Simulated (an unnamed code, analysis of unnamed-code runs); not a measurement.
# LaBr3 (P6_3/m), nudged elastic band: V_Br hop (3.6 Å) (q = +1), part 3 of 5

How high is the barrier when Br changes place in LaBr3 (P6_3/m)? The case: V_Br hop (3.6 Å), charge +1, in a cell of 72 host atoms with 1 Br taken out.

unnamed code; plane-wave PAW DFT, PBEsol; nudged elastic band between two relaxed defect structures at fixed charge in a uniform background.

So far: The starting structure; Relaxation of the start point, charge +1; Relaxation of the end point, charge +1.

### Step 4. Nudged elastic band, charge +1

5 movable images are laid between the ends on a pair-potential path, which keeps atoms from colliding in the first guess. Each image feels the true force across the path and a spring force along it. The highest image is set to climb to the top of the path.

This step: plane-wave PAW DFT, PBEsol; nudged elastic band between two relaxed defect structures at fixed charge in a uniform background.

The input, qp1.neb/input.yaml:

```yaml
crystal:
  lattice:
    - [11.9114944, 6.87710455, 0.0]
    - [-11.91149445, 6.87710447, 0.0]
    - [0.0, 0.0, 13.31769232]
  atoms:
    - { symbol: La, position: [-0.00150053, 0.33325559, 0.24929694] }
    - { symbol: La, position: [0.3327667, -0.00291323, 0.25005638] }
    - { symbol: La, position: [0.67475533, 0.67899877, 0.24017128] }
    - { symbol: La, position: [2.077e-05, 0.66560589, 0.08288448] }
    - { symbol: La, position: [0.33591415, 0.33390838, 0.08424161] }
    - { symbol: La, position: [0.66649528, 0.0034251, 0.08223871] }
    - { symbol: Br, position: [0.10241623, 0.59398166, 0.2503576] }
    - { symbol: Br, position: [0.43709528, 0.26060163, 0.25695611] }
    - { symbol: Br, position: [0.77511395, 0.93289355, 0.24738659] }
    - { symbol: Br, position: [0.18101766, 0.44038063, 0.08731221] }
    - { symbol: Br, position: [0.50891051, 0.1053156, 0.08462121] }
    - { symbol: Br, position: [0.84631926, 0.77627283, 0.07836036] }
    - { symbol: Br, position: [0.23095211, 0.07256705, 0.08414912] }
    - { symbol: Br, position: [0.55946785, 0.73786123, 0.08247378] }
    - { symbol: Br, position: [0.89615658, 0.40585913, 0.08258894] }
    - { symbol: Br, position: [0.15168103, 0.22301684, 0.24471615] }
    - { symbol: Br, position: [0.49222025, 0.89439967, 0.25058982] }
    - { symbol: Br, position: [0.81618084, 0.56023869, 0.25151961] }
    - { symbol: Br, position: [0.06838272, 0.83933968, 0.24928155] }
    - { symbol: Br, position: [0.41964415, 0.50371369, 0.26572309] }
    - { symbol: Br, position: [0.73771671, 0.17690782, 0.25038858] }
    - { symbol: Br, position: [0.26206422, 0.82320173, 0.08375189] }
    - { symbol: Br, position: [0.59678288, 0.49287293, 0.08265578] }
    - { symbol: Br, position: [0.92862003, 0.15980798, 0.0808812] }
    - { symbol: La, position: [-0.00148155, 0.33327915, 0.5837193] }
    - { symbol: La, position: [0.33277048, -0.00289171, 0.58296066] }
    - { symbol: La, position: [0.67488261, 0.67907441, 0.59289793] }
    - { symbol: La, position: [-0.00157066, 0.66456418, 0.41657175] }
    - { symbol: La, position: [0.31122382, 0.31229017, 0.41657521] }
    - { symbol: La, position: [0.66738403, 0.0008778, 0.41657978] }
    - { symbol: Br, position: [0.10243624, 0.59400055, 0.58274853] }
    - { symbol: Br, position: [0.43719894, 0.260631, 0.57613765] }
    - { symbol: Br, position: [0.77514253, 0.93292862, 0.58574257] }
    - { symbol: Br, position: [0.17492987, 0.43517456, 0.41650798] }
    - { symbol: Br, position: [0.50799592, 0.10196573, 0.41651117] }
    - { symbol: Br, position: [0.83658503, 0.76437401, 0.4165287] }
    - { symbol: Br, position: [0.21992185, 0.06084801, 0.41652156] }
    - { symbol: Br, position: [0.56963397, 0.73644994, 0.4165573] }
    - { symbol: Br, position: [0.89360026, 0.40448471, 0.41652666] }
    - { symbol: Br, position: [0.15172104, 0.22305231, 0.58840239] }
    - { symbol: Br, position: [0.49223192, 0.89445729, 0.58254972] }
    - { symbol: Br, position: [0.81629902, 0.56032928, 0.58162271] }
    - { symbol: Br, position: [0.06840516, 0.83938773, 0.58382168] }
    - { symbol: Br, position: [0.41958324, 0.503672, 0.56747544] }
    - { symbol: Br, position: [0.73773329, 0.17692886, 0.58275715] }
    - { symbol: Br, position: [0.26069648, 0.82114949, 0.41651861] }
    - { symbol: Br, position: [0.9283707, 0.15754796, 0.41653015] }
    - { symbol: La, position: [0.00408051, 0.33676958, 0.91651346] }
    - { symbol: La, position: [0.33405903, 0.00024677, 0.9165117] }
    - { symbol: La, position: [0.66538441, 0.66658986, 0.91652913] }
    - { symbol: La, position: [4.908e-05, 0.66566621, 0.75025312] }
    - { symbol: La, position: [0.33596571, 0.3339484, 0.74891046] }
    - { symbol: La, position: [0.66649962, 0.00341275, 0.75092896] }
    - { symbol: Br, position: [0.10678551, 0.59605099, 0.9165397] }
    - { symbol: Br, position: [0.43926993, 0.26312705, 0.9165746] }
    - { symbol: Br, position: [0.76891158, 0.92919277, 0.91656977] }
    - { symbol: Br, position: [0.18107794, 0.44044774, 0.74574984] }
    - { symbol: Br, position: [0.50889474, 0.10534087, 0.74846903] }
    - { symbol: Br, position: [0.84638305, 0.77634403, 0.75475927] }
    - { symbol: Br, position: [0.23097134, 0.07259842, 0.74890483] }
    - { symbol: Br, position: [0.55952981, 0.73784737, 0.75056265] }
    - { symbol: Br, position: [0.89618405, 0.4058767, 0.75047574] }
    - { symbol: Br, position: [0.16038822, 0.23143984, 0.91655174] }
    - { symbol: Br, position: [0.49027748, 0.89666124, 0.91655659] }
    - { symbol: Br, position: [0.8242363, 0.56255581, 0.91655023] }
    - { symbol: Br, position: [0.07338965, 0.84231198, 0.91658226] }
    - { symbol: Br, position: [0.40498559, 0.50897869, 0.91656506] }
    - { symbol: Br, position: [0.7380222, 0.17892235, 0.9165615] }
    - { symbol: Br, position: [0.26206651, 0.82322306, 0.74928496] }
    - { symbol: Br, position: [0.59682708, 0.49287262, 0.75038631] }
    - { symbol: Br, position: [0.92864224, 0.15982779, 0.75217195] }
total_charge: 1
basis:
  ecutwfc: 420
  xc_grid: 2
hamiltonian:
  xc: pbesol
kpoints:
  mp_grid: { grid: [1, 1, 1], shift: [0.25, 0.25, 0.25] }
scf:
  occupations: { method: fixed }
  max_iter: 100
output:
  forces: true
neb:
  images: 5
  f_tol: 0.04
  climbing: true
  initial_path: idpp
  max_iterations: 45
  order_check: false
  final_atoms:
    - { symbol: La, position: [0.00106308, 0.334691, 0.24923792] }
    - { symbol: La, position: [0.33067892, 0.00045592, 0.25009607] }
    - { symbol: La, position: [0.67064402, 0.65876919, 0.23999907] }
[... 5 atom lines left out ...]
    - { symbol: Br, position: [0.75078627, 0.91394564, 0.26496306] }
[... 8 atom lines left out ...]
    - { symbol: Br, position: [0.82425064, 0.55857486, 0.24730304] }
[... 1 atom line left out ...]
    - { symbol: Br, position: [0.41045989, 0.51732066, 0.25154585] }
[... 6 atom lines left out ...]
    - { symbol: La, position: [0.6706054, 0.65868385, 0.59303051] }
[... 1 atom line left out ...]
    - { symbol: La, position: [0.3323144, 0.33492561, 0.41652579] }
[... 2 atom lines left out ...]
    - { symbol: Br, position: [0.43736723, 0.26503721, 0.58355042] }
    - { symbol: Br, position: [0.75076368, 0.91392405, 0.5680572] }
[... 2 atom lines left out ...]
    - { symbol: Br, position: [0.83308963, 0.76384313, 0.41649644] }
[... 1 atom line left out ...]
    - { symbol: Br, position: [0.59416335, 0.49712969, 0.4165004] }
[... 3 atom lines left out ...]
    - { symbol: Br, position: [0.82426731, 0.55856908, 0.58570348] }
[... 1 atom line left out ...]
    - { symbol: Br, position: [0.41045554, 0.51730883, 0.58151009] }
[... 26 atom lines left out ...]
    - { symbol: Br, position: [0.92583744, 0.15247098, 0.74595096] }
```

Run with:

```sh
dft run input.yaml --threads 4 --pin off --max-ram 14131MiB --backend cpu --events-out ev --progress --plain --runs-dir out
```

Numbers of over 12 decimals in the logs are rounded to 6 here.

Output:

```text
[...]
Warning: neb: disabling space-group detection — the band's intermediate images generally break the endpoint symmetry, so the full k-mesh is solved, and no spatial operation symmetrises the density, except that a semilocal band can use its path's symmetry [...]
[...]
parallel-image band execution: 2 concurrent image workers
NEB image 0
Crystal: 71 atoms, lattice volume = 2181.880 Å³
Basis set: ecut = 420 eV, 42573 PW (Γ), exchange–correlation on 192×192×180 points (8 copies of the dense FFT grid, shifted against one another)
Bands: 355, of which v1, the nominal top of the filled ones, is band 284 counted from 1 (283 counted from 0)
Symmetry: 1 space group operations
k-points: 1
[...]
SCF iter   1: F=—  HF=-256086.998001 eV  |F-HF|=—  |Δ(HF+E_count)|=         —  Δρ=3.69e-3  dr2=4.82e-1  ethr=1.77e-3  ⟨swp⟩=6.0  Hψ=1413  notcnv=0  defer=42
[...]
SCF iter   8: F=-256086.939835 eV  HF=-256086.939835 eV  |F-HF|=8.89e-8  |Δ(HF+E_count)|=   1.82e-6  Δρ=1.19e-6  dr2=5.43e-8  ethr=1.76e-11  ⟨swp⟩=5.0  Hψ=1370  notcnv=0
SCF 1 converged in 8 iterations: F = -256086.939835 eV  dr2 = 5.43e-8
[...]
NSCF: frozen V_eff on 1 k-points
NEB image 6
SCF iter   1: F=—  HF=-256086.937021 eV  |F-HF|=—  |Δ(HF+E_count)|=         —  Δρ=3.62e-3  dr2=4.57e-1  ethr=1.77e-3  ⟨swp⟩=8.0  Hψ=1462  notcnv=0  defer=51
[...]
SCF iter   8: F=-256086.939505 eV  HF=-256086.939505 eV  |F-HF|=6.67e-8  |Δ(HF+E_count)|=   1.06e-6  Δρ=9.74e-7  dr2=4.38e-8  ethr=1.76e-11  ⟨swp⟩=5.0  Hψ=1370  notcnv=0
SCF 2 converged in 8 iterations: F = -256086.939505 eV  dr2 = 4.38e-8
[...]
NEB end point (image 0): max|allowed force component| = 2.418e-3 eV/Å (the criterion of neb.relax_end_points is 1.000e-2)
NEB end point (image 6): max|allowed force component| = 1.475e-2 eV/Å (the criterion of neb.relax_end_points is 1.000e-2)
NEB image 1
SCF iter   1: F=—  HF=-256086.690124 eV  |F-HF|=—  |Δ(HF+E_count)|=         —  Δρ=3.68e-3  dr2=4.80e-1  ethr=1.77e-3  ⟨swp⟩=5.0  Hψ=1395  notcnv=0  defer=53
[...]
SCF iter   8: F=-256086.631081 eV  HF=-256086.631081 eV  |F-HF|=9.94e-8  |Δ(HF+E_count)|=   1.97e-6  Δρ=1.21e-6  dr2=5.62e-8  ethr=1.76e-11  ⟨swp⟩=5.0  Hψ=1370  notcnv=0
SCF 3 converged in 8 iterations: F = -256086.631081 eV  dr2 = 5.62e-8
NEB image 2
SCF iter   1: F=—  HF=-256086.045444 eV  |F-HF|=—  |Δ(HF+E_count)|=         —  Δρ=3.50e-3  dr2=3.87e-1  ethr=1.77e-3  ⟨swp⟩=5.0  Hψ=1299  notcnv=0  defer=52
[...]
SCF iter   8: F=-256086.104830 eV  HF=-256086.104830 eV  |F-HF|=8.39e-8  |Δ(HF+E_count)|=   2.21e-6  Δρ=1.24e-6  dr2=6.64e-8  ethr=1.76e-11  ⟨swp⟩=5.0  Hψ=1370  notcnv=0
SCF 4 converged in 8 iterations: F = -256086.104830 eV  dr2 = 6.64e-8
NEB image 3
SCF iter   1: F=—  HF=-256085.739690 eV  |F-HF|=—  |Δ(HF+E_count)|=         —  Δρ=3.50e-3  dr2=3.88e-1  ethr=1.77e-3  ⟨swp⟩=5.0  Hψ=1302  notcnv=0  defer=48
[...]
SCF iter   8: F=-256085.797616 eV  HF=-256085.797616 eV  |F-HF|=9.44e-8  |Δ(HF+E_count)|=   2.17e-6  Δρ=1.31e-6  dr2=6.97e-8  ethr=1.76e-11  ⟨swp⟩=5.0  Hψ=1370  notcnv=0
SCF 5 converged in 8 iterations: F = -256085.797616 eV  dr2 = 6.97e-8
NEB image 4
SCF iter   1: F=—  HF=-256086.031188 eV  |F-HF|=—  |Δ(HF+E_count)|=         —  Δρ=3.50e-3  dr2=3.90e-1  ethr=1.77e-3  ⟨swp⟩=5.0  Hψ=1314  notcnv=0  defer=38
[...]
SCF iter   8: F=-256086.089443 eV  HF=-256086.089443 eV  |F-HF|=1.52e-7  |Δ(HF+E_count)|=   1.67e-6  Δρ=1.28e-6  dr2=6.46e-8  ethr=1.76e-11  ⟨swp⟩=5.0  Hψ=1370  notcnv=0
SCF 6 converged in 8 iterations: F = -256086.089443 eV  dr2 = 6.46e-8
NEB image 5
SCF iter   1: F=—  HF=-256086.598628 eV  |F-HF|=—  |Δ(HF+E_count)|=         —  Δρ=3.51e-3  dr2=3.94e-1  ethr=1.77e-3  ⟨swp⟩=5.0  Hψ=1302  notcnv=0  defer=47
[...]
SCF iter   8: F=-256086.656748 eV  HF=-256086.656748 eV  |F-HF|=1.70e-7  |Δ(HF+E_count)|=   2.48e-6  Δρ=1.39e-6  dr2=8.12e-8  ethr=1.76e-11  ⟨swp⟩=4.0  Hψ=1568  notcnv=0
SCF 7 converged in 8 iterations: F = -256086.656748 eV  dr2 = 8.12e-8
NEB iter   1: max|band force component| = 1.309e0 eV/Å  barrier→ = 1.1422 eV  barrier← = 1.1419 eV  Δτ_max = 0.1986 Å  (56 SCF iters)
NEB image 1
[...]
iter 1 solved again at ethr=3.15e-5 eV; its pass at ethr=3.10e-3 eV (dr2=1.79e-1 eV) is discarded
[...]
SCF iter   8: F=-256086.729222 eV  HF=-256086.729222 eV  |F-HF|=4.21e-8  |Δ(HF+E_count)|=   6.82e-7  Δρ=9.59e-7  dr2=5.41e-8  ethr=1.76e-11  ⟨swp⟩=5.0  Hψ=1370  notcnv=0
SCF 8 converged in 8 iterations: F = -256086.729222 eV  dr2 = 5.41e-8
NEB image 2
[...]
SCF iter   8: F=-256086.350763 eV  HF=-256086.350763 eV  |F-HF|=4.04e-8  |Δ(HF+E_count)|=   5.38e-7  Δρ=9.22e-7  dr2=4.92e-8  ethr=1.76e-11  ⟨swp⟩=5.0  Hψ=1372  notcnv=0
SCF 9 converged in 8 iterations: F = -256086.350763 eV  dr2 = 4.92e-8
NEB image 3
[...]
SCF iter   8: F=-256086.098975 eV  HF=-256086.098975 eV  |F-HF|=2.56e-8  |Δ(HF+E_count)|=   5.76e-7  Δρ=1.09e-6  dr2=6.27e-8  ethr=1.76e-11  ⟨swp⟩=5.0  Hψ=2084  notcnv=0
SCF 10 converged in 8 iterations: F = -256086.098975 eV  dr2 = 6.27e-8
NEB image 4
[...]
SCF iter   8: F=-256086.297828 eV  HF=-256086.297828 eV  |F-HF|=4.34e-8  |Δ(HF+E_count)|=   7.04e-7  Δρ=1.12e-6  dr2=7.22e-8  ethr=1.76e-11  ⟨swp⟩=5.0  Hψ=1370  notcnv=0
SCF 11 converged in 8 iterations: F = -256086.297828 eV  dr2 = 7.22e-8
NEB image 5
[...]
SCF iter   8: F=-256086.737051 eV  HF=-256086.737051 eV  |F-HF|=1.98e-8  |Δ(HF+E_count)|=   2.54e-7  Δρ=7.41e-7  dr2=3.33e-8  ethr=1.76e-11  ⟨swp⟩=5.0  Hψ=1366  notcnv=0
SCF 12 converged in 8 iterations: F = -256086.737051 eV  dr2 = 3.33e-8
NEB iter   2: max|band force component| = 1.116e0 eV/Å  barrier→ = 0.8409 eV  barrier← = 0.8405 eV  Δτ_max = 0.0774 Å  (40 SCF iters)
NEB image 1
[...]
SCF iter   7: F=-256086.755310 eV  HF=-256086.755310 eV  |F-HF|=7.75e-8  |Δ(HF+E_count)|=   5.42e-7  Δρ=8.68e-7  dr2=4.50e-8  ethr=1.76e-11  ⟨swp⟩=5.0  Hψ=1366  notcnv=0
SCF 13 converged in 7 iterations: F = -256086.755310 eV  dr2 = 4.50e-8
NEB image 2
[...]
SCF iter   7: F=-256086.420655 eV  HF=-256086.420654 eV  |F-HF|=7.11e-8  |Δ(HF+E_count)|=   4.50e-7  Δρ=9.82e-7  dr2=5.40e-8  ethr=1.76e-11  ⟨swp⟩=5.0  Hψ=1370  notcnv=0
SCF 14 converged in 7 iterations: F = -256086.420655 eV  dr2 = 5.40e-8
NEB image 3
[...]
SCF 30 converged in 6 iterations: F = -256086.224994 eV  dr2 = 2.75e-8
NEB image 4
[...]
SCF iter   5: F=-256086.406073 eV  HF=-256086.406073 eV  |F-HF|=3.79e-8  |Δ(HF+E_count)|=   8.38e-8  Δρ=1.30e-6  dr2=6.55e-8  ethr=1.76e-11  ⟨swp⟩=5.0  Hψ=1370  notcnv=0
SCF 31 converged in 5 iterations: F = -256086.406073 eV  dr2 = 6.55e-8
NEB image 5
[...]
SCF iter   5: F=-256086.766887 eV  HF=-256086.766887 eV  |F-HF|=1.50e-8  |Δ(HF+E_count)|=   3.45e-8  Δρ=7.67e-7  dr2=2.33e-8  ethr=1.76e-11  ⟨swp⟩=5.0  Hψ=1310  notcnv=0
SCF 32 converged in 5 iterations: F = -256086.766887 eV  dr2 = 2.33e-8
NEB image 1
[...]
NEB image 2
[...]
NEB image 4
[...]
NEB image 5
[...]
NEB image 3
[...]
the band table was solved once a step of the walk had ended and its energy, with any forces and stress, was formed, with the checks that follow a solve (1735 applications of the Hamiltonian). They found nothing against the state; [...]
NEB iter   6: max|band force component| = 3.128e-2 eV/Å  barrier→ = 0.7148 eV  barrier← = 0.7145 eV  CI = image 3  Δτ_max = 0.0000 Å  (27 SCF iters)
SCF converged after 6 iterations
Free energy (F): -256086.224994 eV
[...]
Internal energy: -256086.224994 eV  (E = F + TS)
E sigma→0 (E₀):  -256086.224994 eV
Fermi energy:    4.608177 eV
[...]
--- Forces (eV/Å), atoms counted from 1 ---
  atom   1  La    -0.00093241     0.00084798     0.00025722
  atom   2  La     0.00217731    -0.00172279     0.00165264
  atom   3  La    -0.00800635    -0.03134609     0.00879319
  [... 14 atoms left out ...]
  atom  18  Br     0.00586460     0.00342335    -0.00192199
  [... 1 atom left out ...]
  atom  20  Br     0.01037944     0.01686640     0.00431940
  [... 6 atoms left out ...]
  atom  27  La    -0.00522408    -0.02601260    -0.00699887
  [... 1 atom left out ...]
  atom  29  La    -0.00449053     0.00635100    -0.00019112
  [... 3 atoms left out ...]
  atom  33  Br    -0.00526002     0.00268828     0.00331260
  [... 2 atoms left out ...]
  atom  36  Br     0.00066010    -0.00184670     0.00033189
  [... 1 atom left out ...]
  atom  38  Br     0.00164049     0.00845968    -0.01198636
  [... 3 atoms left out ...]
  atom  42  Br     0.00159457     0.00248302     0.00445154
  [... 1 atom left out ...]
  atom  44  Br     0.01008138     0.02168525    -0.00197180
  [... 27 atoms left out ...]
  max |Σ_I F_I| component: 6.49e-5 eV/Å
--- Band table (eV) ---
[...]
this run last wrote the band of iteration 6 to <dir>
--- NEB band (7 images, 6 band iterations, 218 SCF iterations) ---
  forward barrier  = 0.714841 eV
  backward barrier = 0.714511 eV
  climbing image's point = of an order that was not read
  energies are F+E_penalty+E_count in eV, relative to image 0
  image     s (Å)  Δ vs image 0  max|band force component| (eV/Å)
      0    0.0000      0.000000                                 —
      1    0.7136      0.189857                          1.281e-2
      2    1.4272      0.525427                          2.113e-2
  *   3    2.1408      0.714841                          3.128e-2
      4    2.8256      0.533763                          2.431e-2
      5    3.5105      0.172948                          1.323e-2
      6    4.1954      0.000331                                 —
  climbing-image geometry (image 3):
  cell:  # Å, volume = 2181.8799 Å³
    - [11.9114944, 6.87710455, 0.0]
    - [-11.91149445, 6.87710447, 0.0]
    - [0.0, 0.0, 13.31769232]
  atoms:
    - { symbol: La, position: [0.000284, 0.334603, 0.248444] }
    - { symbol: La, position: [0.332989, 0.001156, 0.251525] }
    - { symbol: La, position: [0.680697, 0.669757, 0.231583] }
    - { symbol: La, position: [0.005616, 0.666942, 0.081938] }
    - { symbol: La, position: [0.328974, 0.327077, 0.080580] }
    - { symbol: La, position: [0.665428, -0.000364, 0.084299] }
    - { symbol: Br, position: [0.105944, 0.595144, 0.249572] }
    - { symbol: Br, position: [0.439791, 0.270603, 0.255914] }
    - { symbol: Br, position: [0.758006, 0.919286, 0.262792] }
    - { symbol: Br, position: [0.170186, 0.431303, 0.079091] }
    - { symbol: Br, position: [0.509165, 0.103920, 0.086162] }
    - { symbol: Br, position: [0.853772, 0.781534, 0.075778] }
    - { symbol: Br, position: [0.229246, 0.069612, 0.085793] }
    - { symbol: Br, position: [0.564353, 0.739003, 0.080379] }
    - { symbol: Br, position: [0.895522, 0.404924, 0.081636] }
    - { symbol: Br, position: [0.153308, 0.226588, 0.251753] }
    - { symbol: Br, position: [0.492384, 0.895632, 0.257205] }
    - { symbol: Br, position: [0.821727, 0.558278, 0.248408] }
    - { symbol: Br, position: [0.070770, 0.840777, 0.249618] }
    - { symbol: Br, position: [0.397545, 0.504533, 0.230736] }
    - { symbol: Br, position: [0.737921, 0.182259, 0.246163] }
    - { symbol: Br, position: [0.265813, 0.824574, 0.085736] }
    - { symbol: Br, position: [0.600912, 0.489801, 0.076115] }
    - { symbol: Br, position: [0.923760, 0.151482, 0.087222] }
    - { symbol: La, position: [0.000365, 0.334658, 0.584567] }
    - { symbol: La, position: [0.333012, 0.001130, 0.581409] }
    - { symbol: La, position: [0.681045, 0.669916, 0.601420] }
    - { symbol: La, position: [0.001024, 0.666828, 0.416536] }
    - { symbol: La, position: [0.325823, 0.338227, 0.416608] }
    - { symbol: La, position: [0.668968, 0.020314, 0.416536] }
    - { symbol: Br, position: [0.106027, 0.595187, 0.583486] }
    - { symbol: Br, position: [0.439900, 0.270651, 0.577142] }
    - { symbol: Br, position: [0.758142, 0.919443, 0.570261] }
    - { symbol: Br, position: [0.177661, 0.442987, 0.416501] }
    - { symbol: Br, position: [0.509561, 0.113044, 0.416514] }
    - { symbol: Br, position: [0.841517, 0.764522, 0.416525] }
    - { symbol: Br, position: [0.227851, 0.072953, 0.416521] }
    - { symbol: Br, position: [0.553367, 0.607258, 0.416739] }
    - { symbol: Br, position: [0.896190, 0.406460, 0.416529] }
    - { symbol: Br, position: [0.153201, 0.226438, 0.581352] }
    - { symbol: Br, position: [0.492340, 0.895541, 0.575765] }
    - { symbol: Br, position: [0.822019, 0.558405, 0.584734] }
    - { symbol: Br, position: [0.070874, 0.840806, 0.583420] }
    - { symbol: Br, position: [0.397074, 0.504183, 0.602300] }
    - { symbol: Br, position: [0.737968, 0.182274, 0.586940] }
    - { symbol: Br, position: [0.261959, 0.824854, 0.416447] }
    - { symbol: Br, position: [0.926955, 0.159887, 0.416503] }
    - { symbol: La, position: [-0.004862, 0.326830, 0.916551] }
    - { symbol: La, position: [0.335284, -0.001233, 0.916492] }
    - { symbol: La, position: [0.669087, 0.667768, 0.916259] }
    - { symbol: La, position: [0.005779, 0.667109, 0.751185] }
    - { symbol: La, position: [0.328973, 0.327026, 0.752534] }
    - { symbol: La, position: [0.665394, -0.000452, 0.748805] }
    - { symbol: Br, position: [0.108210, 0.594975, 0.916571] }
    - { symbol: Br, position: [0.437666, 0.257886, 0.916581] }
    - { symbol: Br, position: [0.770526, 0.930719, 0.916537] }
    - { symbol: Br, position: [0.170189, 0.431348, 0.754019] }
    - { symbol: Br, position: [0.509153, 0.103827, 0.746845] }
    - { symbol: Br, position: [0.854048, 0.781838, 0.757263] }
    - { symbol: Br, position: [0.229298, 0.069585, 0.747217] }
    - { symbol: Br, position: [0.564264, 0.738969, 0.752413] }
    - { symbol: Br, position: [0.895643, 0.404989, 0.751414] }
    - { symbol: Br, position: [0.151049, 0.219524, 0.916535] }
    - { symbol: Br, position: [0.491004, 0.895486, 0.916566] }
    - { symbol: Br, position: [0.830308, 0.566142, 0.916467] }
    - { symbol: Br, position: [0.078743, 0.844091, 0.916610] }
    - { symbol: Br, position: [0.403504, 0.505390, 0.916531] }
    - { symbol: Br, position: [0.735351, 0.174380, 0.916530] }
    - { symbol: Br, position: [0.265906, 0.824606, 0.747296] }
    - { symbol: Br, position: [0.600844, 0.489690, 0.756740] }
    - { symbol: Br, position: [0.923757, 0.151529, 0.745843] }
```

The job ended after 23 min (4 threads of Arm Neoverse V2, shared host; peak memory 8.2 GiB).

The column dr2 measures how far the density is from self-consistency, as an energy; F and HF (Harris–Foulkes) agree once it is small.

Images along the path:

| image | path (Å) | energy (eV) | Br38: x, y, z (Å) |
| --- | --- | --- | --- |
| 0 | 0.000 | 0.0000 | -1.987, 8.982, 5.548 |
| 1 | 0.714 | 0.1899 | -1.646, 8.701, 5.549 |
| 2 | 1.427 | 0.5254 | -1.188, 8.351, 5.549 |
| 3 | 2.141 | 0.7148 | -0.642, 7.982, 5.550 |
| 4 | 2.826 | 0.5338 | -0.006, 7.746, 5.549 |
| 5 | 3.510 | 0.1729 | 0.621, 7.601, 5.548 |
| 6 | 4.195 | 0.0003 | 1.156, 7.505, 5.547 |

This step gave:

```yaml
free_energy: -256086.2250 eV
barrier_forward: 0.7148 eV
barrier_backward: 0.7145 eV
end_less_start: 3.31e-4 eV
hop_length: 3.473 Å
```

[end of part 3 of 5]

[Logs are printed without paths, hosts, clocks, repeated set-up lines and the standing remarks that a program may print on its own settings, such as how far it seeks lower states.]

[Hosts, paths, dates, database ids (printed as entryN), source tags and the programs' standing remarks are cut or masked in the printed files.]
